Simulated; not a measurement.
## RbCl (Fm-3m): heat capacity C_V against temperature, fitted and tested on a withheld row

The database entry behind the starting cell differs from later determinations by our own check (about 0.5 % short), so it need not match the best structure at ambient conditions.

System: RbCl (Fm-3m), 1 Rb and 1 Cl in the cell. Cell as run: a = 4.736, b = 4.736, c = 4.736 Å, angles 60.0, 60.0, 60.0°, 2 atoms. From the study “Lattice dynamics of RbCl (Fm-3m)”.

Method: DFT PBE, scalar-relativistic, plane waves, PAW. Settings shared by all rows: cutoff 420 eV, 8×8×8 k-mesh, 4×4×4 q-mesh, fixed occupations. Without the field, the optical modes at Γ form one degenerate level at 102 cm⁻¹. With the macroscopic field of the longitudinal modes the top of the zone-centre spectrum lies at 161 cm⁻¹, against 102 cm⁻¹ without it. These are harmonic frequencies at zero temperature: anharmonic shifts, linewidths and thermal expansion are left out.

Harmonic thermodynamic functions per atom, from the density of states. Interpolated from a 4×4×4 q mesh.

Results; the value marked ? is withheld:

```
temperature (K)  heat capacity C_V (J/mol-atom/K)
              0                              0.00
             50                             15.54
            100                             21.82
            200                                 ?
            300                             24.56
            400                             24.72
            500                             24.80
            600                             24.84
            700                             24.87
            800                             24.89
            900                             24.90
           1000                             24.90
```

Q: What heat capacity C_V should the row at temperature = 200 K hold? Fit a suitable law to the other rows.

**Law.** At high temperature the harmonic heat capacity approaches 3R as C_V = 3R (1 − Θ²/20T² + b/T⁴), a parabola in 1/T², with Θ the second-moment Debye temperature. Only rows above 0.85 × 3R are used. In symbols, C_V = c0 + c1 w + c2 w², w = 10⁴/T², with heat capacity C_V in J/mol-atom/K.

**Fit.** Least squares on 9 rows gives c0 = 24.9393, c1 = -3.4736 and c2 = 0.35428.

```
temperature (K)         w  computed     fit  computed − fit
            100         1     21.82  21.820           0.000
            300   0.11111     24.56  24.558           0.002
            400    0.0625     24.72  24.724          -0.004
            500      0.04     24.80  24.801          -0.001
            600  0.027778     24.84  24.843          -0.003
            700  0.020408     24.87  24.869           0.001
            800  0.015625     24.89  24.885           0.005
            900  0.012346     24.90  24.896           0.004
           1000      0.01     24.90  24.905          -0.005
```

The intercept, 24.94, stands against 3R = 24.94 J/(mol K). From the linear term, Θ = √(−20 × 10⁴ c1 / c0) = 167 K.

**Prediction.** At temperature = 200 K, w = 0.25, so the law predicts 24.093 J/mol-atom/K. The computed value is 24.09 J/mol-atom/K, within one unit of its last digit of the prediction. The row lies between fitted rows, so this is an interpolation. The miss is of the size of the rounding of the printed values.

The run (DFPT phonons, PBE, RbCl, 2 atoms, k-mesh 8×8×8, cutoff 420 eV, q-mesh 4×4×4) took 72 s on 4 threads of Arm Neoverse V2, shared host.

[Logs are printed without paths, hosts, clocks, repeated set-up lines and the standing remarks that a program may print on its own settings, such as how far it seeks lower states.]

[Hosts, paths, dates, database ids (printed as entryN), source tags and the programs' standing remarks are cut or masked in the printed files.]
